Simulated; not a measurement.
## ZnSe (F-43m): H_Se, q = +1

Wanted: the geometry of H_Se at charge +1 in ZnSe (F-43m), and the states that it brings. We take a cell of 54 host atoms with 1 Se taken out and 1 H put in.

Method: plane-wave PAW DFT, r2SCAN; relaxation and single points of a defect supercell at fixed charge in a uniform background.

### 1. The starting structure

The cell holds 54 atoms: 27 Zn, 26 Se and 1 H. Cell: a = 12.017 Å, b = 12.017 Å, c = 12.017 Å, α = 60.0°, β = 60.0°, γ = 60.0°. It derives from ZnSe (space group F-43m). Nearest the centre at fractional (0.417, 0.417, 0.417): H28 at 0.00 Å, Zn45 at 2.45 Å, Zn33 at 2.45 Å, Zn29 at 2.45 Å, Zn27 at 2.45 Å, Se46 at 4.01 Å, Se34 at 4.01 Å, Se30 at 4.01 Å. The cell carries charge +1.

Structure file:

```xyz
54
Lattice="0.0000 8.4973 8.4973 8.4973 0.0000 8.4973 8.4973 8.4973 0.0000" Properties=species:S:1:pos:R:3 pbc="T T T"
Zn    0.0000    0.0000    0.0000
Se    1.4162    1.4162    1.4162
Zn    2.8324    2.8324    0.0000
Se    4.2487    4.2487    1.4162
Zn    5.6649    5.6649    0.0000
Se    7.0811    7.0811    1.4162
Zn    2.8324    0.0000    2.8324
Se    4.2487    1.4162    4.2487
Zn    5.6649    2.8324    2.8324
Se    7.0811    4.2487    4.2487
Zn    8.4973    5.6649    2.8324
Se    9.9135    7.0811    4.2487
Zn    5.6649    0.0000    5.6649
Se    7.0811    1.4162    7.0811
Zn    8.4973    2.8324    5.6649
Se    9.9135    4.2487    7.0811
Zn   11.3298    5.6649    5.6649
Se   12.7460    7.0811    7.0811
Zn    0.0000    2.8324    2.8324
Se    1.4162    4.2487    4.2487
Zn    2.8324    5.6649    2.8324
Se    4.2487    7.0811    4.2487
Zn    5.6649    8.4973    2.8324
Se    7.0811    9.9135    4.2487
Zn    2.8324    2.8324    5.6649
Se    4.2487    4.2487    7.0811
Zn    5.6649    5.6649    5.6649
H     7.0811    7.0811    7.0811
Zn    8.4973    8.4973    5.6649
Se    9.9135    9.9135    7.0811
Zn    5.6649    2.8324    8.4973
Se    7.0811    4.2487    9.9135
Zn    8.4973    5.6649    8.4973
Se    9.9135    7.0811    9.9135
Zn   11.3298    8.4973    8.4973
Se   12.7460    9.9135    9.9135
Zn    0.0000    5.6649    5.6649
Se    1.4162    7.0811    7.0811
Zn    2.8324    8.4973    5.6649
Se    4.2487    9.9135    7.0811
Zn    5.6649   11.3298    5.6649
Se    7.0811   12.7460    7.0811
Zn    2.8324    5.6649    8.4973
Se    4.2487    7.0811    9.9135
Zn    5.6649    8.4973    8.4973
Se    7.0811    9.9135    9.9135
Zn    8.4973   11.3298    8.4973
Se    9.9135   12.7460    9.9135
Zn    5.6649    5.6649   11.3298
Se    7.0811    7.0811   12.7460
Zn    8.4973    8.4973   11.3298
Se    9.9135    9.9135   12.7460
Zn   11.3298   11.3298   11.3298
Se   12.7460   12.7460   12.7460
```

Known beforehand: the electronic dielectric constant, 7.48, and the static one, 10.54, computed on the host (DFPT, PBEsol, on the r2SCAN cell), and a cell off the functional's own equilibrium shifts the ionic part.

The cell's shortest repeat is 12.0 Å.

### 2. Geometry, r2SCAN

Each atom starts 0.05 Å or so off its site in a random direction: a symmetric start keeps its symmetry, and would miss off-centre moves and Jahn–Teller distortions. Forces are taken at one point at (¼, ¼, ¼). The cell holds 1 electron fewer than the neutral one, with a uniform background that keeps it neutral on the whole.

qp1.relax/input.yaml reads:

```yaml
crystal:
  lattice:
    - [0.0, 2.8324425, 2.8324425]
    - [2.8324425, 0.0, 2.8324425]
    - [2.8324425, 2.8324425, 0.0]
  atoms:
    - { symbol: Zn, position: [0.0, 0.0, 0.0] }
    - { symbol: Se, position: [0.25, 0.25, 0.25] }
  supercell: [3, 3, 3]
  defects: [{ substitution: { at: 27, symbol: H } }]
total_charge: 1
basis:
  ecutwfc: 500
  xc_grid: 2
hamiltonian:
  xc: r2scan
  pseudopotentials: { kind: paw, paw: { folder: soft_1 } }
kpoints:
  mp_grid: { grid: [1, 1, 1], shift: [0.25, 0.25, 0.25] }
scf:
  occupations: { method: fixed }
  max_iter: 60
output:
  forces: true
  charged_corrections: { epsilon: 7.48, static_epsilon: 10.54 }
relax:
  f_tol: 0.02
  max_steps: 80
  random_displacement: { amplitude: 0.05, seed: 4157 }
checkpoint:
  write: "../qp1.relax.run"
  compress: false
  write_wavefunctions: true
  write_every: 100000
```

Run with:

```
$ dft run input.yaml --threads 32 --pin off --max-ram 56524MiB --backend cuda --events-out ev --progress --plain --runs-dir out --max-vram 78GiB
```

Output:

```text
[... repeated set-up lines and file paths are left out, and long positions are rounded to six places ...]
Engine: dft, aarch64-unknown-linux-gnu
[...]
Pseudopotential: Zn, paw, valence charge 12, recommended cutoff 500 eV (meta_gga), soft_1/Zn.paw
Pseudopotential: Se, paw, valence charge 16, recommended cutoff 500 eV (meta_gga), soft_1/Se.paw
Pseudopotential: H, paw, valence charge 1, recommended cutoff 500 eV (meta_gga), soft_1/H.paw
Functional definition: r2SCAN
[...]
Crystal: 54 atoms, lattice volume = 1227.092 Å³
Basis set: ecut = 500 eV, 30923 PW (Γ), exchange–correlation on 180×180×180 points (8 copies of the dense FFT grid, shifted against one another)
Bands: 444, of which v1, the nominal top of the filled ones, is band 370 counted from 1 (369 counted from 0)
[...]
k-points: 1
[...]
SCF iter   9: F=-232286.720952 eV  HF=-232286.720948 eV  |F-HF|=4.67e-6  |Δ(HF+E_count)|=   8.64e-6  Δρ=4.02e-5  dr2=9.12e-6  dr2_τ=1.11e-7  ethr=1.35e-9  ⟨swp⟩=4.0  Hψ=1558  notcnv=0
SCF 1 converged in 9 iterations: F = -232286.720952 eV  dr2 = 9.12e-6
[...]
relax step   1: F+E_penalty+E_count = -232286.72095250 eV  Δ(F+E_penalty+E_count) = +0.000e0 eV  max|allowed force component| = 7.158e-1 eV/Å  Δτ_max = 0.0000 Å  (9 SCF iters, dr2 threshold 1.00e-5 eV [...]
[... the SCF cycles and remarks between the steps are left out from here to the last step ...]
relax step   9: F+E_penalty+E_count = -232287.89984593 eV  Δ(F+E_penalty+E_count) = -5.157e-4 eV  max|allowed force component| = 2.950e-2 eV/Å  Δτ_max = 0.0232 Å  (8 SCF iters, accepted)
[...]
relax step  10: F+E_penalty+E_count = -232287.90046697 eV  Δ(F+E_penalty+E_count) = -6.210e-4 eV  max|allowed force component| = 7.712e-3 eV/Å  Δτ_max = 0.0171 Å  (7 SCF iters, accepted)
[...]
SCF converged after 2 iterations
[...]
--- Relaxed structure (10 steps of the walk, 10 accepted, 0 SCFs on fresh bases) ---
[...]
```

Run time: 12 s. Hardware: 1 × NVIDIA GB200 with 32 threads of Arm Neoverse V2, shared host; peak memory 2.1 GiB; 34 s of CPU time.

Step by step:

| step | energy less that of the first step (eV) | largest force component (eV/Å) |
| --- | --- | --- |
| 1 | 0.0000 | 0.7158 |
| 2 | -0.5456 | 0.2865 |
| 3 | -0.6624 | 0.2436 |
| 4 | -0.8247 | 0.3186 |
| 5 | -0.9867 | 0.3746 |
| 6 | -1.1340 | 0.2368 |
| 7 | -1.1599 | 0.1672 |
| 8 | -1.1784 | 0.0374 |
| 9 | -1.1789 | 0.0295 |
| 10 | -1.1795 | 0.0077 |

The atoms that moved most (Å, from the sites as typed, ahead of the random displacement, the mean shift of all atoms taken out):

| atom | dx | dy | dz | length |
| --- | --- | --- | --- | --- |
| H28 | -0.001 | 0.804 | -0.003 | 0.804 |
| Zn27 | -0.320 | -0.359 | -0.320 | 0.578 |
| Zn33 | 0.308 | -0.331 | 0.308 | 0.548 |
| Zn29 | -0.226 | 0.026 | 0.230 | 0.324 |
| Zn45 | 0.227 | 0.029 | -0.223 | 0.319 |
| Se12 | -0.120 | 0.069 | 0.117 | 0.181 |
| Se44 | 0.117 | 0.068 | -0.120 | 0.181 |
| Zn41 | -0.027 | 0.074 | -0.029 | 0.084 |

The largest force component ends at 0.0077 eV/Å, within the tolerance of 0.02 eV/Å. The energy fell by 1.18 eV, counted from the randomly displaced start.

Neighbours of H28 at the end:

| atom | distance (Å) |
| --- | --- |
| Zn29 | 1.796 |
| Zn45 | 1.804 |
| Se30 | 3.451 |
| Se46 | 3.453 |
| Se24 | 3.454 |
| Se40 | 3.456 |
| Zn33 | 3.532 |
| Zn27 | 3.559 |

### 3. Single point on the relaxed structure

Defect states can disperse in a cell of this size, so the energy is taken again at a 2×2×2 shifted mesh, on the relaxed structure. This run also reports how far each state near the gap is spread.

The sampling is now a 2×2×2 shifted mesh.

qp1.point/input.yaml reads:

```yaml
crystal:
  checkpoint: "../qp1.relax.run"
  host: checkpoint
total_charge: 1
basis:
  ecutwfc: 500
  xc_grid: 2
hamiltonian:
  xc: r2scan
  pseudopotentials: { kind: paw, paw: { folder: soft_1 } }
kpoints:
  mp_grid: { grid: [2, 2, 2], shift: [0.5, 0.5, 0.5] }
scf:
  occupations: { method: fermi_dirac, width: 0.01 }
  max_iter: 60
output:
  forces: true
  eigenvalues: true
  charged_corrections:
    epsilon: 7.48
    static_epsilon: 10.54
    defect_position: [0.416667, 0.416667, 0.416667]
  eigenstates: { localisation: true }
  populations: true
  band_densities: [{ bands: [v1, v1] }, { bands: [c1, c1] }]
  write_density: true
  write_potential: true
  volumetric_format: npy
  elf: true
checkpoint:
  read: "../qp1.relax.run"
  write: "../qp1.point.run"
  compress: false
  write_wavefunctions: false
  write_every: 100000
```

Output:

```text
crystal.checkpoint: the structure is that of <dir>, a `relax` run, at its step 10: its result, under r2scan at a charge of 1 e; 54 atoms read, 0 with a starting moment; crystal.structure_sha256 for th [...]
[...]
Crystal: 54 atoms, lattice volume = 1227.092 Å³
Basis set: ecut = 500 eV, 30923 PW (Γ), exchange–correlation on 180×180×180 points (8 copies of the dense FFT grid, shifted against one another)
Bands: 444, of which v1, the nominal top of the filled ones, is band 370 counted from 1 (369 counted from 0)
[...]
SCF iter   2: F=—  HF=-232290.693902 eV  |F-HF|=—  |Δ(HF+E_count)|=   8.67e-3  Δρ=1.14e-3  dr2=2.11e-2  dr2_τ=1.51e-4  ethr=8.94e-6  ⟨swp⟩=2.5  Hψ=2321  notcnv=0
[...]
SCF iter   5: F=—  HF=-232290.689892 eV  |F-HF|=—  |Δ(HF+E_count)|=   1.45e-4  Δρ=1.37e-4  dr2=1.17e-4  dr2_τ=1.41e-6  ethr=4.74e-8  ⟨swp⟩=2.0  Hψ=2736  notcnv=0
SCF iter   6: F=—  HF=-232290.691721 eV  |F-HF|=—  |Δ(HF+E_count)|=   1.83e-3  Δρ=2.62e-5  dr2=8.64e-6  dr2_τ=7.06e-8  ethr=1.58e-8  ⟨swp⟩=2.0  Hψ=3256  notcnv=0
[...]
SCF 1 converged in 8 iterations: F = -232290.691725 eV  dr2 = 9.42e-8
[...]
SCF converged after 8 iterations
[...]
--- Löwdin populations: 54 sites ---
[...]
spilling = 0.006520 (of n_electrons = 740.000000)
--- Band densities, each state counted as filled ---
[...]
```

The job ended after 5.6 s (1 × NVIDIA GB200 with 32 threads; peak memory 2.7 GiB; 52 s of CPU time).

In the SCF lines HF is the Harris–Foulkes energy and dr2 the Hartree energy of the density residual, in eV; the loop may stop once dr2 is under the threshold and the program's other checks hold. Hψ counts applications of the Hamiltonian.

Under r2SCAN at a 2×2×2 shifted mesh the largest force component on this structure is 0.08 eV/Å.

From eigenstates.tsv, first k-point; energies on the run's zero. The participation number counts the atoms that a state is spread over, of 54; bands count from 0.

| spin | band | energy (eV) | occupation | participation | largest share on | share |
| --- | --- | --- | --- | --- | --- | --- |
| both | 364 | 5.361 | 2.00 | 35.6 | Se12 | 0.05 |
| both | 365 | 5.368 | 2.00 | 38.7 | Se54 | 0.05 |
| both | 366 | 5.498 | 2.00 | 37.6 | Se24 | 0.05 |
| both | 367 | 5.525 | 2.00 | 39.3 | Se12 | 0.05 |
| both | 368 | 5.893 | 2.00 | 35.5 | Se42 | 0.05 |
| both | 369 | 5.917 | 2.00 | 36.8 | Se42 | 0.05 |
| both | 370 | 8.416 | 0.00 | 48.0 | Zn27 | 0.06 |
| both | 371 | 9.042 | 0.00 | 30.9 | Zn27 | 0.10 |
| both | 372 | 9.131 | 0.00 | 10.7 | Zn45 | 0.18 |
| both | 373 | 9.174 | 0.00 | 26.0 | Zn27 | 0.14 |
| both | 374 | 9.339 | 0.00 | 31.1 | Zn33 | 0.09 |

Under r2SCAN at the first k-point of a 2×2×2 shifted mesh, the highest filled state is spread over 37 of 54 atoms, and the lowest empty one, 2.50 eV above it, is spread over 48 of 54 atoms.

From the caveats of place-levels on the r2SCAN run of this state at a 2×2×2 shifted mesh, each cut to its opening words:

- charge +1: it parts from the run at its places by a charge that spreads by about 2 Å along one vector (1.7 Å or more is wide), by its potential at epsilon 7.48, taken for [...]
- charge +1: its alignment with the host at atomic sites is doubtful: the mean over the far sites moves by -0.0714 eV from their farther parts to their nearer, more than [...]

### 4. Summary of results

| Property | Result |
| --- | --- |
| charge | +1 |
| total moment | none, the run has no spin polarisation |
| energy gained in the first finished relaxation of this state as set up | 1.18 eV, from the randomly displaced start |
| largest displacement from the ideal sites | 0.80 Å |
| neighbours of H28 | Zn 1.80, Zn 1.80, Se 3.45, Se 3.45, Se 3.45, Se 3.46 Å |
| move of H28 off its site | 0.80 Å |
| highest filled state at the first k-point | spread over 37 of 54 atoms |
| lowest empty state at the first k-point | 2.50 eV above it, spread over 48 of 54 atoms |

What this shows: At charge +1 the cell relaxes by 1.18 eV from its start (a figure that depends in part on that start) in its first finished relaxation; after the last one (r2SCAN) atoms stand up to 0.80 Å from the ideal sites; at the first k-point the highest filled state is spread over 37 of 54 atoms and the lowest empty one lies 2.50 eV above it. place-levels (r2SCAN) holds charge +1 at 0 μB, and puts (+2/+1) at 0.00 eV (with band filling) and (+1/0) at 2.13 eV (no change of the lowest state) above the valence top, with a gap of 1.86 eV. The energy fell by 1.180 eV from the randomly displaced start; against the sites as typed, H28 ends farthest off, by 0.80 Å, once the mean shift is taken out. H28 ends 0.81 Å from where it was put, so the defect's name tells the start alone. Against a neutral run at the same places, place-levels reads the difference in charge as wide (2.02 Å where it is widest against the cell, wide from 1.70 Å); the carrier so read can be that of either run. What this leaves open: r2SCAN makes the gap too small and tends to spread out bound carriers.

[Logs are printed without paths, hosts, clocks, repeated set-up lines and the standing remarks that a program may print on its own settings, such as how far it seeks lower states.]

[Hosts, paths, dates, database ids (printed as entryN), source tags and the programs' standing remarks are cut or masked in the printed files.]

[A defect's name tells the site on which it was built; relaxed atoms can leave that site.]

[For some hosts the program warned that the k-mesh of the response run may be too coarse for force constants and the static dielectric constant; such warnings are not shown here.]
